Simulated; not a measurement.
# Electron–phonon scattering in BaAs2Pd2 (P4/mmm), part 2 of 3

Question: is the lattice of BaAs2Pd2 (P4/mmm) stable, and if so, what are its coupling constant and resistivity?

DFT PBEsol, scalar-relativistic, plane waves, PAW.

So far. Step 2 (Relaxing cell and atoms): The largest force is now 2.0e-4 eV/Å and the largest stress component 0.018 GPa. Step 3 (Relaxing tightly for phonons): The largest force is now 1.1e-4 eV/Å and the largest stress component 0.0012 GPa, small enough for phonons. The relaxed cell has a = 4.324, c = 5.636 Å (conventional setting).

**4. Coupling and resistivity: q 2×2×2, k 6×6×6, scattering 12×12×8**

Phonons, couplings and the Boltzmann equation in one run.

Input file input.yaml:

```yaml
crystal:
  lattice:
    - [4.3236967171, 0.0, 0.0]
    - [0.0, 4.3236967171, 0.0]
    - [0.0, 0.0, 5.6358188877]
  atoms:
    - { symbol: Ba, position: [0.0, 0.0, 0.0] }
    - { symbol: As, position: [0.5, 0.5, 0.7394792331] }
    - { symbol: As, position: [0.5, 0.5, 0.2605207669] }
    - { symbol: Pd, position: [0.5, 0.0, 0.5] }
    - { symbol: Pd, position: [0.0, 0.5, 0.5] }
kpoints:
  mp_grid: { grid: [6, 6, 6] }
hamiltonian:
  xc: pbesol
scf:
  occupations: { method: methfessel_paxton, width: 0.2 }
output:
  eigenvalues: true
phonons:
  method: dfpt
  qmesh: [2, 2, 2]
  temperatures: { t_max: 1000, t_step: 50 }
  qpath:
    path:
      - [[0.0, 0.0, 0.0], [0.0, 0.5, 0.0], [0.5, 0.5, 0.0], [0.0, 0.0, 0.0], [0.0, 0.0, 0.5], [0.0, 0.5, 0.5], [0.5, 0.5, 0.5], [0.0, 0.0, 0.5]]
      - [[0.0, 0.5, 0.0], [0.0, 0.5, 0.5]]
    npoints: 6
  electrical_resistivity:
    mesh: [12, 12, 8]
    temperatures: [20.0, 50.0, 80.0, 100.0, 150.0, 200.0, 273.0, 300.0, 400.0, 500.0, 600.0, 800.0]
  superconductivity: { mesh: [12, 12, 8] }
```

The run is started by

```
$ dft run input.yaml --threads 16 --pin off --max-ram 61440MiB --backend cuda --events-out ev --progress --plain --runs-dir out --max-vram 78GiB
```

Numbers of over 12 decimals in the logs are rounded to 6 here.

Output:

```text
Warning: phonons: the dynamical matrix that this run interpolates holds no multipole term above the dipole-dipole one, and a site of this crystal is no centre of inversion, so its interpolated transverse optical and acoustic branches and sound speeds can stay off near Gamma, and the density of states and the thermodynamics with them. What a run solves at a wave vector of phonons.qpoints, Gamma apart, where the deck admits one, is free of this, and under fd what a larger phonons.supercell samples
[...]
Crystal: 5 atoms, lattice volume = 105.358 Å³
Basis set: ecut = 420 eV, 2043 PW (Γ), exchange–correlation on 60×60×80 points (8 copies of the dense FFT grid, shifted against one another)
Bands: 46, of which v1, the nominal top of the filled ones, is band 38 counted from 1 (37 counted from 0)
Symmetry: 16 space group operations
k-points: 40 of 216
[...]
SCF iter   1: F=—  HF=-29305.892711 eV  |F-HF|=—  |Δ(HF+E_count)|=         —  Δρ=6.70e-3  dr2=5.40e-2  ethr=1.77e-3  ⟨swp⟩=8.2  Hψ=7565  notcnv=0
[...]
SCF iter   2: F=—  HF=-29305.882208 eV  |F-HF|=—  |Δ(HF+E_count)|=   1.05e-2  S|Δr|=    0.00e0  Δρ=3.45e-3  dr2=1.98e-2  ethr=7.10e-5  ⟨swp⟩=2.7  Hψ=3433  notcnv=0
[...]
SCF iter  12: F=-29305.876481 eV  HF=-29305.876481 eV  |F-HF|=0.00e0  |Δ(HF+E_count)|=    0.00e0  S|Δr|=    0.00e0  Δρ=4.00e-8  dr2=2.64e-12  ethr=1.00e-12  ⟨swp⟩=10.9  Hψ=9780  notcnv=0
SCF 1 converged in 12 iterations: F = -29305.876481 eV  dr2 = 2.64e-12
[...]
SCF iter   1: F=—  HF=-29305.876275 eV  |F-HF|=—  |Δ(HF+E_count)|=         —  Δρ=1.71e-6  dr2=3.35e-9  ethr=1.04e-6  ⟨swp⟩=3.0  Hψ=11802  notcnv=0
[...]
SCF 2 converged in 8 iterations: F = -29305.876481 eV  dr2 = 6.54e-12
[...]
SCF 3 converged in 12 iterations: F = -29305.876481 eV  dr2 = 2.63e-12
[...]
SCF converged after 12 iterations
[...]
mean free path at 50 K (of a tensor a third of its trace): 69.8 nm by what each carries, 53.1 by the Fermi surface alone
  Hall coefficient in a weak field at 50 K (a third of the trace): 8.701e-11 m³/C (how far it moves between the two finest meshes is not known); by each state's relaxation time: 8.561e-11 m³/C; by a constant relaxation time: 1.727e-10 m³/C
[...]
the resistivity times a path that all electrons share, by the Fermi surface of the deck's mesh alone (a third of the trace): 2.746e-15 Ω·m²
  not converged in the mesh (λ; λ_tr; the resistivity at 20 K by 44.21 %; the resistivity at 50 K by 64.71 %; the resistivity at 80 K by 68.74 %; the resistivity at 100 K by 70.01 %; the resistivity at 150 K by 65.80 %; the resistivity at 200 K by 64.13 %; the resistivity at 273 K by 59.28 %; the resistivity at 300 K by 56.74 %; the resistivity at 400 K by 50.74 %; the resistivity at 500 K by 47.49 %; the resistivity [...]
  vibrations of 8 cells: unjudged by the run; compare a larger repeat
  the changes of the potential over all sites missed a rigid shift's by 0.00 % (the site terms' by 0.07 %)
  at the force constants' own smearing the fine mesh and the k-points of their solves give squared frequencies that differ by 17.0 % of the larger at the most, at (0, -0.5, -0.5)
--- Superconductivity: potentials and phonons of a 2×2×2 supercell ---
           mesh         λ    ħω_log (meV)  μ* declared at (meV)
        12×12×8    0.6985           9.116               11.998
          6×6×4    0.6760           9.002               11.710
  λ by the species' shares of the modes' patterns: Ba 0.1028, As 0.2321, Pd 0.3636
  with the Fermi level up to 28.7 meV (the hardest mode) off, states and modes as they are: density of states 0.7417 to 1.3901 /eV of one spin and cell, λ 0.6616 to 1.4430
  transition temperature on the deck's mesh (K), isotropic and anisotropic, restricted to the Fermi surface (FSR) and over the full bandwidth (FBW), and the last with the density of states resolved in a narrower window:
        μ*   McMillan   Allen–Dynes      iso. FSR      iso. FBW    aniso. FSR    aniso. FBW  narrow window
      0.08      4.279         4.470         4.123         4.121         4.655         4.641          4.645
      0.10      3.660         3.808         3.437         3.434         3.991         3.978          3.980
      0.12      3.078         3.191         2.818         2.818         3.388         3.379          3.378
      0.13      2.803         2.901         2.535         2.536         3.110         3.103          3.101
      0.14      2.538         2.623         2.268         2.272         2.847         2.843          2.839
      0.16      2.043         2.106         1.787         1.795         2.367         2.368          2.362
      0.20      1.210         1.242         1.028         1.044         1.582         1.594          1.583
  isotope coefficients −∂ln Tc/∂ln M under μ* = 0.13, the force constants as they are, of the isotropic transitions restricted to the Fermi surface and over the full bandwidth: Ba 0.031 and 0.031, As 0.128 and 0.127, Pd 0.250 and 0.251
  gaps at the Fermi level over the full bandwidth under μ* = 0.1, 0.995 K: 0.074 to 0.817 meV
[...]
not converged in the mesh (λ): between neighbouring meshes, the two finest first, λ moves by 3.22 % and the anisotropic transition temperature over the full bandwidth at μ* = 0.13 by 0.19 %; converged means that the two finest part by at most 2.00 % and 5.00 %
  vibrations of 8 cells: unjudged by the run; compare a larger repeat
[...]
```

It took 42 s on 1 × NVIDIA GB200 with 16 threads of Arm Neoverse V2, shared host; peak memory 3.5 GiB; 4.7 min of CPU time.

The column dr2 measures how far the density is from self-consistency, as an energy; F and HF (Harris–Foulkes) agree once it is small.

Numbers from this step:

```yaml
zero_point_energy: 0.1121 eV/cell
share_of_imaginary_modes_in_the_plain_interpolation_between_solved_wavevectors: 0
highest_frequency_solved_or_plainly_interpolated: 232.1 cm⁻¹
debye_temperature_second_moment: 246 K
resistivity_at_300_k: 54.94 μΩ cm, mean of the axes
coupling_constant_lambda: 0.6985
density_of_states_at_the_fermi_level: 0.7896 states/eV a spin and cell
log_mean_phonon_energy_omega_log: 9.116 meV
transport_coupling_constant_lambda_tr: 0.6064, 0.6064, 0.6282 (xx, yy, zz)
drude_plasma_energy: 4.503, 4.503, 2.747 eV (xx, yy, zz)
resistivity_times_mean_free_path: 17.02, 17.02, 48.35 × 10⁻¹⁶ Ω m² (xx, yy, zz)
second_moment_phonon_energy_omega: 12.00 meV
```

Some points of the scattering mesh along the symmetry lines, up to three branches each (those of largest λ), at most 39 rows; the frequencies are those of the scattering step, which can differ from the solved and plainly interpolated ones; single rows converge slowly. Mode couplings:

| q1 | q2 | q3 | branch | ħω (meV) | λ_q | half width (meV) |
| --- | --- | --- | --- | --- | --- | --- |
| 0.25 | 0.5 | 0 | 1 | 5.74 | 1.14 | 0.0928 |
| 0.25 | 0.5 | 0 | 3 | 8.02 | 0.133 | 0.0212 |
| 0.25 | 0.5 | 0 | 4 | 9.25 | 0.17 | 0.0361 |
| 0 | 0.4167 | 0.5 | 1 | 6.56 | 0.16 | 0.0171 |
| 0 | 0.4167 | 0.5 | 3 | 7.07 | 0.104 | 0.0128 |
| 0 | 0.4167 | 0.5 | 5 | 9.58 | 0.0656 | 0.0149 |
| 0.3333 | 0.3333 | 0.5 | 1 | 7.13 | 0.0957 | 0.0121 |
| 0.3333 | 0.3333 | 0.5 | 4 | 9.03 | 0.036 | 0.00728 |
| 0.3333 | 0.3333 | 0.5 | 8 | 14.68 | 0.0267 | 0.0142 |
| 0 | 0.5 | 0.5 | 1 | 6.63 | 0.221 | 0.0241 |
| 0 | 0.5 | 0.5 | 3 | 7.53 | 0.199 | 0.0281 |
| 0 | 0.5 | 0.5 | 4 | 8.15 | 0.106 | 0.0175 |

By its own test the run is not converged in the mesh. λ = 0.699 and 54.9 μΩ cm at 300 K. The run's own test puts 57 % between its two finest meshes on the component of the resistivity at 300 K that moves most, so it is not converged.

(Continued in part 3 of 3.)

[Logs are printed without paths, hosts, clocks, repeated set-up lines and the standing remarks that a program may print on its own settings, such as how far it seeks lower states.]

[Hosts, paths, dates, database ids (printed as entryN), source tags and the programs' standing remarks are cut or masked in the printed files.]
